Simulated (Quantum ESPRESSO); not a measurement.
# ZnGaAsSe: band edges against volume, part 2 of 3

How do the gap and the masses of ZnGaAsSe follow its volume? The cell was relaxed beforehand at this level; its volume lies 4.9 % under that of the starting entry.

Quantum ESPRESSO 7.5; DFT PBEsol, scalar-relativistic, plane waves, GBRV ultrasoft pseudopotentials.

So far, gap (eV): step 4 (band edges, V/V0 = 1) 0.740; step 6 (cell volume -2.0 %) 0.860; step 8 (cell volume +2.0 %) 0.626.

### 9. Cell, V/V0 = 0.96

The cell differs from the one that the last finished run ended in (a 6.978 → 6.838 Å, b 6.978 → 6.838 Å, c 6.978 → 6.838 Å).

relax.in reads:

```
 &control
    calculation='vc-relax',
    prefix='x',
    outdir='./tmp',
    pseudo_dir='./pseudo',
    tprnfor=.true.,
    tstress=.true.,
    forc_conv_thr=1.5d-04,
    etot_conv_thr=1.0d-06,
    nstep=40,
 /
 &system
    ibrav=0,
    nat=4,
    ntyp=4,
    ecutwfc=45.0,
    ecutrho=270.0,
    occupations='smearing',
    smearing='gaussian',
    degauss=0.001,
 /
 &electrons
    conv_thr=1.0d-10,
    mixing_beta=0.7,
    electron_maxstep=100,
 /
 &ions
 /
 &cell
    press_conv_thr=0.1,
    cell_dofree='shape',
 /
ATOMIC_SPECIES
 Zn     65.3800  Zn.upf
 Ga     69.7230  Ga.upf
 As     74.9216  As.upf
 Se     78.9710  Se.upf
CELL_PARAMETERS angstrom
     1.966849258    1.135561110    6.450037557
    -1.966849258    1.135561110    6.450037557
     0.000000000   -2.271121735    6.450037643
ATOMIC_POSITIONS crystal
 Zn     0.998147583   0.998147583   0.998147583
 Ga     0.501438583   0.501438583   0.501438583
 As     0.874745409   0.874745409   0.874745409
 Se     0.375667425   0.375667425   0.375667425
K_POINTS automatic
 9 9 9 0 0 0
```

Run with:

```sh
> OMP_NUM_THREADS=1 mpirun -n 8 pw.x -nk 8 -in relax.in > relax.out
```

What it wrote:

```text
[banner, memory and clock lines left out]
Program PWSCF v.7.5

     Message from routine setup:
     using ibrav=0 with symmetry is DISCOURAGED, use correct ibrav instead

     G-vector sticks info

     bravais-lattice index     =            0
     lattice parameter (alat)  =      12.9223  a.u.
     unit-cell volume          =     583.2995 (a.u.)^3
     number of atoms/cell      =            4
     number of atomic types    =            4
[...]
atom    4 type  4   force =    -0.00000000    0.00000000    0.00001846

     Total force =     0.000070     Total SCF correction =     0.000000

     Computing stress (Cartesian axis) and pressure

          total   stress  (Ry/bohr**3)                   (kbar)     P=       30.23
[...]
0.00000000   0.00020570   0.00000000            0.00       30.26        0.00
   0.00000000   0.00000000   0.00020504            0.00        0.00       30.16

     XML data file, charge density, pseudopotentials, collected wavefunctions
[key lines of the parts left out:]
!    total energy              =    -959.65533819 Ry
the Fermi energy is     8.3113 ev
convergence has been achieved in  19 iterations
```

It took 2.6 min on 8 MPI ranks of AMD EPYC 9R14 (Zen 4), shared host; peak memory 0.17 GiB; 21 min of CPU time.

Little changed from the start: no atom moved by 0.005 Å and no cell edge by 0.1 %.

The pressure is 3.02 GPa.

### 10. Band edges, V/V0 = 0.96

bands.in reads:

```
 &control
  verbosity = 'high'
    calculation='bands',
    prefix='x',
    outdir='./tmp',
    pseudo_dir='./pseudo',
 /
 &system
  nbnd = 35
    ibrav=0,
    nat=4,
    ntyp=4,
    ecutwfc=45.0,
    ecutrho=270.0,
    occupations='smearing',
    smearing='gaussian',
    degauss=0.001,
 /
 &electrons
  diago_full_acc = .true.
  diago_thr_init = 1.0d-9
    conv_thr=1.0d-10,
    mixing_beta=0.7,
    electron_maxstep=100,
 /
  ATOMIC_SPECIES
 Zn     65.3800  Zn.upf
 Ga     69.7230  Ga.upf
 As     74.9216  As.upf
 Se     78.9710  Se.upf
CELL_PARAMETERS angstrom
     1.966754691    1.135506512    6.450657844
    -1.966754691    1.135506512    6.450657844
     0.000000000   -2.271012538    6.450657930
ATOMIC_POSITIONS crystal
 Zn     0.998229521   0.998229521   0.998229521
 Ga     0.501374598   0.501374598   0.501374598
 As     0.874816186   0.874816186   0.874816186
 Se     0.375578694   0.375578694   0.375578694
K_POINTS crystal
 159
   0.000000000  0.000000000  0.000000000 1
   0.002504150 -0.002504150  0.000000000 1
   0.001445772  0.001445772 -0.002891543 1
   0.008213233  0.008213233  0.008213233 1
   0.002793016 -0.000748386 -0.002044630 1
   0.000748386 -0.002793016  0.002044630 1
   0.007578334  0.004036931  0.005807633 1
  -0.004036931 -0.007578334 -0.005807633 1
      [... 151 more points cut here ...]
```

Run with:

```sh
> OMP_NUM_THREADS=1 mpirun -n 8 pw.x -nk 8 -in bands.in > bands.out
```

What it wrote:

```text
[banner, memory and clock lines left out]
Program PWSCF v.7.5

     Atomic positions and unit cell read from directory:
     ./tmp/x.save/
     Atomic positions from file used, from input discarded

     Message from routine setup:
     using ibrav=0 with symmetry is DISCOURAGED, use correct ibrav instead

     G-vector sticks info

     bravais-lattice index     =            0
     lattice parameter (alat)  =      12.9223  a.u.
     unit-cell volume          =     583.2995 (a.u.)^3
     number of atoms/cell      =            4
     number of atomic types    =            4
[...]
15.5396  16.0051  18.1780

          k = 0.0000 0.0087 0.0000 (  2937 PWs)   bands (ev):

[...]
15.5396  16.0051  18.1780

          k = 0.0000 0.0000 0.0087 (  2937 PWs)   bands (ev):

[...]
15.5382  16.0051  18.1812

     [... levels at further points cut ...]
          k = 0.0189-0.0189-0.0189 (  2941 PWs)   bands (ev):

[...]
0.5156   0.6271   0.6272   1.0493   6.0914   6.1052   7.2808   7.4138
     7.4448   8.4843   9.1220  11.8373  11.8520  11.9139  13.0184  13.0324
    15.5493  16.0212  18.1214

     XML data file, pseudopotentials, collected wavefunctions
```

It took 44 s on 8 MPI ranks; peak memory 0.16 GiB.

Principal masses from central differences at 0.008 and 0.03 1/Å; none where several bands meet, where no mass tensor could be fitted or where the gap at the point is too small for a parabola; 0.04 and 0.08 1/Å away from Γ, extrapolated to zero step, since the plane-wave count jumps with k. Band extrema:

| band | point | k1 | k2 | k3 | valleys in the zone | degeneracy | E - E_VBM (eV) | direct gap there (eV) | m1 (m_e) | m2 (m_e) | m3 (m_e) | DOS mass of one valley (m_e) | conductivity mass (m_e) | non-parabolicity (1/eV) |
| --- | --- | --- | --- | --- | --- | --- | --- | --- | --- | --- | --- | --- | --- | --- |
| conduction | Γ | 0 | 0 | 0 | 1 | 1 | 0.9817 | 0.9817 | 0.0609 | 0.0609 | 0.0719 | 0.0644 | 0.0642 | 1.1 |
| conduction | F | 0 | 0.5 | 0.5 | 3 | 1 | 1.391 | 2.387 | 0.164 | 0.171 | 0.573 | 0.252 | 0.219 | - |
| valence | Γ | 0 | 0 | 0 | 1 | 2 | 0 | 0.9817 | - | - | - | - | - | - |

The gap is 0.982 eV, +242 meV against the first member of the series.

### 11. Cell, V/V0 = 1.04

The cell differs from the one that the last finished run ended in (a 6.839 → 7.023 Å, b 6.839 → 7.023 Å, c 6.839 → 7.023 Å).

Edit relax.in of step 9 so:

```diff
@@ -38,5 +38,5 @@
 CELL_PARAMETERS angstrom
-     1.966849258    1.135561110    6.450037557
-    -1.966849258    1.135561110    6.450037557
-     0.000000000   -2.271121735    6.450037643
+     2.020032910    1.166266710    6.624446732
+    -2.020032910    1.166266710    6.624446732
+     0.000000000   -2.332532922    6.624446819
 ATOMIC_POSITIONS crystal
```

Run with:

```sh
> OMP_NUM_THREADS=1 mpirun -n 8 pw.x -nk 8 -in relax.in > relax.out
```

What it wrote:

```text
[banner, memory and clock lines left out]
Program PWSCF v.7.5

     Message from routine setup:
     using ibrav=0 with symmetry is DISCOURAGED, use correct ibrav instead

     G-vector sticks info

     bravais-lattice index     =            0
     lattice parameter (alat)  =      13.2717  a.u.
     unit-cell volume          =     631.9078 (a.u.)^3
     number of atoms/cell      =            4
     number of atomic types    =            4
[...]
atom    4 type  4   force =     0.00000000   -0.00000000   -0.00000180

     Total force =     0.000065     Total SCF correction =     0.000001

     Computing stress (Cartesian axis) and pressure

          total   stress  (Ry/bohr**3)                   (kbar)     P=      -24.38
[...]
0.00000000  -0.00016592   0.00000000            0.00      -24.41        0.00
   0.00000000   0.00000000  -0.00016537            0.00        0.00      -24.33

     XML data file, charge density, pseudopotentials, collected wavefunctions
[key lines of the parts left out:]
!    total energy              =    -959.65681587 Ry
the Fermi energy is     6.6019 ev
convergence has been achieved in  22 iterations
```

Run time: 2.9 min. Hardware: 8 MPI ranks; peak memory 0.18 GiB; 23 min of CPU time.

The pressure is -2.44 GPa.

### 12. Band edges, V/V0 = 1.04

bands.in reads:

```
 &control
  verbosity = 'high'
    calculation='bands',
    prefix='x',
    outdir='./tmp',
    pseudo_dir='./pseudo',
 /
 &system
  nbnd = 35
    ibrav=0,
    nat=4,
    ntyp=4,
    ecutwfc=45.0,
    ecutrho=270.0,
    occupations='smearing',
    smearing='gaussian',
    degauss=0.001,
 /
 &electrons
  diago_full_acc = .true.
  diago_thr_init = 1.0d-9
    conv_thr=1.0d-10,
    mixing_beta=0.7,
    electron_maxstep=100,
 /
  ATOMIC_SPECIES
 Zn     65.3800  Zn.upf
 Ga     69.7230  Ga.upf
 As     74.9216  As.upf
 Se     78.9710  Se.upf
CELL_PARAMETERS angstrom
     2.020085356    1.166296990    6.624102767
    -2.020085356    1.166296990    6.624102767
     0.000000000   -2.332593481    6.624102854
ATOMIC_POSITIONS crystal
 Zn     0.998069011   0.998069011   0.998069011
 Ga     0.501492546   0.501492546   0.501492546
 As     0.874684816   0.874684816   0.874684816
 Se     0.375752627   0.375752627   0.375752627
K_POINTS crystal
 159
   0.000000000  0.000000000  0.000000000 1
   0.002572053 -0.002572053  0.000000000 1
   0.001484975  0.001484975 -0.002969950 1
   0.008434070  0.008434070  0.008434070 1
   0.002868752 -0.000768680 -0.002100072 1
   0.000768680 -0.002868752  0.002100072 1
   0.007782504  0.004145072  0.005963788 1
  -0.004145072 -0.007782504 -0.005963788 1
      [... 151 more points cut here ...]
```

Run with:

```sh
> OMP_NUM_THREADS=1 mpirun -n 8 pw.x -nk 8 -in bands.in > bands.out
```

What it wrote:

```text
[banner, memory and clock lines left out]
Program PWSCF v.7.5

     Atomic positions and unit cell read from directory:
     ./tmp/x.save/
     Atomic positions from file used, from input discarded

     Message from routine setup:
     using ibrav=0 with symmetry is DISCOURAGED, use correct ibrav instead

     G-vector sticks info

     bravais-lattice index     =            0
     lattice parameter (alat)  =      13.2717  a.u.
     unit-cell volume          =     631.9078 (a.u.)^3
     number of atoms/cell      =            4
     number of atomic types    =            4
[...]
14.3743  14.6387  16.6332

          k =-0.0000 0.0089-0.0000 (  3258 PWs)   bands (ev):

[...]
14.3743  14.6387  16.6332

          k = 0.0000 0.0000 0.0089 (  3261 PWs)   bands (ev):

[...]
14.3727  14.6389  16.6316

     [... levels at further points cut ...]
          k = 0.0194-0.0194-0.0194 (  3251 PWs)   bands (ev):

[...]
-0.2695  -0.1828  -0.1827   0.4769   5.1652   5.1787   6.2106   6.3452
     6.3902   6.9906   7.9144  10.7579  10.7715  10.8738  11.9961  12.0097
    14.3797  14.6559  16.6199

     XML data file, pseudopotentials, collected wavefunctions
```

Run time: 39 s. Hardware: 8 MPI ranks; peak memory 0.16 GiB; 5.1 min of CPU time.

Principal masses from central differences at 0.008 and 0.03 1/Å; none where several bands meet, where no mass tensor could be fitted or where the gap at the point is too small for a parabola; 0.04 and 0.08 1/Å away from Γ, extrapolated to zero step, since the plane-wave count jumps with k. Band extrema:

| band | point | k1 | k2 | k3 | valleys in the zone | degeneracy | E - E_VBM (eV) | direct gap there (eV) | m1 (m_e) | m2 (m_e) | m3 (m_e) | DOS mass of one valley (m_e) | conductivity mass (m_e) | non-parabolicity (1/eV) |
| --- | --- | --- | --- | --- | --- | --- | --- | --- | --- | --- | --- | --- | --- | --- |
| conduction | Γ | 0 | 0 | 0 | 1 | 1 | 0.5152 | 0.5152 | 0.0346 | 0.0346 | 0.049 | 0.0388 | 0.0383 | 1.8 |
| conduction | F | 0 | 0.5 | 0.5 | 3 | 1 | 1.276 | 2.152 | 0.141 | 0.158 | 0.789 | 0.26 | 0.204 | - |
| valence | Γ | 0 | 0 | 0 | 1 | 2 | 0 | 0.5152 | - | - | - | - | - | - |

The gap is 0.515 eV, -225 meV against the first member of the series.

### 13. Cell, V/V0 = 0.94

The cell differs from the one that the last finished run ended in (a 7.023 → 6.790 Å, b 7.023 → 6.790 Å, c 7.023 → 6.790 Å).

Edit relax.in of step 11 so:

```diff
@@ -38,5 +38,5 @@
 CELL_PARAMETERS angstrom
-     2.020032910    1.166266710    6.624446732
-    -2.020032910    1.166266710    6.624446732
-     0.000000000   -2.332532922    6.624446819
+     1.953094617    1.127619863    6.404930924
+    -1.953094617    1.127619863    6.404930924
+     0.000000000   -2.255239245    6.404931009
 ATOMIC_POSITIONS crystal
```

Run with:

```sh
> OMP_NUM_THREADS=1 mpirun -n 8 pw.x -nk 8 -in relax.in > relax.out
```

What it wrote:

```text
[banner, memory and clock lines left out]
Program PWSCF v.7.5

     Message from routine setup:
     using ibrav=0 with symmetry is DISCOURAGED, use correct ibrav instead

     G-vector sticks info

     bravais-lattice index     =            0
     lattice parameter (alat)  =      12.8320  a.u.
     unit-cell volume          =     571.1475 (a.u.)^3
     number of atoms/cell      =            4
     number of atomic types    =            4
[...]
atom    4 type  4   force =    -0.00000000    0.00000000    0.00001525

     Total force =     0.000084     Total SCF correction =     0.000003

     Computing stress (Cartesian axis) and pressure

          total   stress  (Ry/bohr**3)                   (kbar)     P=       48.15
[...]
-0.00000000   0.00032760   0.00000000           -0.00       48.19        0.00
  -0.00000000   0.00000000   0.00032673           -0.00        0.00       48.06

     XML data file, charge density, pseudopotentials, collected wavefunctions
[key lines of the parts left out:]
!    total energy              =    -959.65179883 Ry
the Fermi energy is     8.6371 ev
convergence has been achieved in  16 iterations
```

The job ended after 2.9 min (8 MPI ranks; peak memory 0.17 GiB; 23 min of CPU time).

The pressure is 4.81 GPa.

### 14. Band edges, V/V0 = 0.94

bands.in reads:

```
 &control
  verbosity = 'high'
    calculation='bands',
    prefix='x',
    outdir='./tmp',
    pseudo_dir='./pseudo',
 /
 &system
  nbnd = 35
    ibrav=0,
    nat=4,
    ntyp=4,
    ecutwfc=45.0,
    ecutrho=270.0,
    occupations='smearing',
    smearing='gaussian',
    degauss=0.001,
 /
 &electrons
  diago_full_acc = .true.
  diago_thr_init = 1.0d-9
    conv_thr=1.0d-10,
    mixing_beta=0.7,
    electron_maxstep=100,
 /
  ATOMIC_SPECIES
 Zn     65.3800  Zn.upf
 Ga     69.7230  Ga.upf
 As     74.9216  As.upf
 Se     78.9710  Se.upf
CELL_PARAMETERS angstrom
     1.952998411    1.127564319    6.405561959
    -1.952998411    1.127564319    6.405561959
     0.000000000   -2.255128156    6.405562044
ATOMIC_POSITIONS crystal
 Zn     0.998280683   0.998280683   0.998280683
 Ga     0.501334073   0.501334073   0.501334073
 As     0.874856045   0.874856045   0.874856045
 Se     0.375528199   0.375528199   0.375528199
K_POINTS crystal
 159
   0.000000000  0.000000000  0.000000000 1
   0.002486635 -0.002486635  0.000000000 1
   0.001435659  0.001435659 -0.002871318 1
   0.008155815  0.008155815  0.008155815 1
   0.002773481 -0.000743152 -0.002030329 1
   0.000743152 -0.002773481  0.002030329 1
   0.007525348  0.004008716  0.005767032 1
  -0.004008716 -0.007525348 -0.005767032 1
      [... 151 more points cut here ...]
```

Run with:

```sh
> OMP_NUM_THREADS=1 mpirun -n 8 pw.x -nk 8 -in bands.in > bands.out
```

What it wrote:

```text
[banner, memory and clock lines left out]
Program PWSCF v.7.5

     Atomic positions and unit cell read from directory:
     ./tmp/x.save/
     Atomic positions from file used, from input discarded

     Message from routine setup:
     using ibrav=0 with symmetry is DISCOURAGED, use correct ibrav instead

     G-vector sticks info

     bravais-lattice index     =            0
     lattice parameter (alat)  =      12.8320  a.u.
     unit-cell volume          =     571.1475 (a.u.)^3
     number of atoms/cell      =            4
     number of atomic types    =            4
[...]
15.8542  16.3809  18.5355

          k =-0.0000 0.0086-0.0000 (  2923 PWs)   bands (ev):

[...]
15.8542  16.3809  18.5356

          k = 0.0000 0.0000 0.0086 (  2923 PWs)   bands (ev):

[...]
15.8527  16.3808  18.5381

     [... levels at further points cut ...]
          k = 0.0187-0.0187-0.0187 (  2924 PWs)   bands (ev):

[...]
0.7255   0.8457   0.8458   1.2084   6.3488   6.3627   7.5749   7.7099
     7.7383   8.8998   9.4587  12.1339  12.1490  12.2004  13.2990  13.3131
    15.8647  16.3970  18.4704

     XML data file, pseudopotentials, collected wavefunctions
```

Elapsed: 44 s, on 8 MPI ranks; peak memory 0.17 GiB.

Principal masses from central differences at 0.008 and 0.03 1/Å; none where several bands meet, where no mass tensor could be fitted or where the gap at the point is too small for a parabola; 0.04 and 0.08 1/Å away from Γ, extrapolated to zero step, since the plane-wave count jumps with k. Band extrema:

| band | point | k1 | k2 | k3 | valleys in the zone | degeneracy | E - E_VBM (eV) | direct gap there (eV) | m1 (m_e) | m2 (m_e) | m3 (m_e) | DOS mass of one valley (m_e) | conductivity mass (m_e) | non-parabolicity (1/eV) |
| --- | --- | --- | --- | --- | --- | --- | --- | --- | --- | --- | --- | --- | --- | --- |
| conduction | Γ | 0 | 0 | 0 | 1 | 1 | 1.108 | 1.108 | 0.0682 | 0.0682 | 0.0769 | 0.071 | 0.0709 | 0.99 |
| conduction | F | 0 | 0.5 | 0.5 | 3 | 1 | 1.414 | 2.445 | 0.177 | 0.178 | 0.517 | 0.253 | 0.227 | - |
| valence | Γ | 0 | 0 | 0 | 1 | 2 | 0 | 1.108 | - | - | - | - | - | - |

The gap is 1.108 eV, +368 meV against the first member of the series.

### 15. Cell, V/V0 = 1.06

The cell differs from the one that the last finished run ended in (a 6.791 → 7.068 Å, b 6.791 → 7.068 Å, c 6.791 → 7.068 Å).

Edit relax.in of step 13 so:

```diff
@@ -38,5 +38,5 @@
 CELL_PARAMETERS angstrom
-     1.953094617    1.127619863    6.404930924
-    -1.953094617    1.127619863    6.404930924
-     0.000000000   -2.255239245    6.404931009
+     2.032899708    1.173695361    6.666641798
+    -2.032899708    1.173695361    6.666641798
+     0.000000000   -2.347390221    6.666641886
 ATOMIC_POSITIONS crystal
```

Run with:

```sh
> OMP_NUM_THREADS=1 mpirun -n 8 pw.x -nk 8 -in relax.in > relax.out
```

What it wrote:

```text
[banner, memory and clock lines left out]
Program PWSCF v.7.5

     Message from routine setup:
     using ibrav=0 with symmetry is DISCOURAGED, use correct ibrav instead

     G-vector sticks info

     bravais-lattice index     =            0
     lattice parameter (alat)  =      13.3563  a.u.
     unit-cell volume          =     644.0599 (a.u.)^3
     number of atoms/cell      =            4
     number of atomic types    =            4
[...]
atom    4 type  4   force =     0.00000000    0.00000000    0.00000029

     Total force =     0.000096     Total SCF correction =     0.000001

     Computing stress (Cartesian axis) and pressure

          total   stress  (Ry/bohr**3)                   (kbar)     P=      -34.62
[...]
-0.00000000  -0.00023555   0.00000000           -0.00      -34.65        0.00
  -0.00000000   0.00000000  -0.00023492           -0.00        0.00      -34.56

     XML data file, charge density, pseudopotentials, collected wavefunctions
[key lines of the parts left out:]
!    total energy              =    -959.65464973 Ry
the Fermi energy is     6.3290 ev
convergence has been achieved in  22 iterations
```

The job ended after 3.2 min (8 MPI ranks; peak memory 0.18 GiB).

The pressure is -3.46 GPa.

(Part 2 of 3 ends here.)

[Launcher and loader lines and one remark on files are left out of these logs.]

[Logs are printed without paths, hosts, clocks, repeated set-up lines and the standing remarks that a program may print on its own settings, such as how far it seeks lower states.]

[Hosts, paths, dates, database ids (printed as entryN), source tags and the programs' standing remarks are cut or masked in the printed files.]
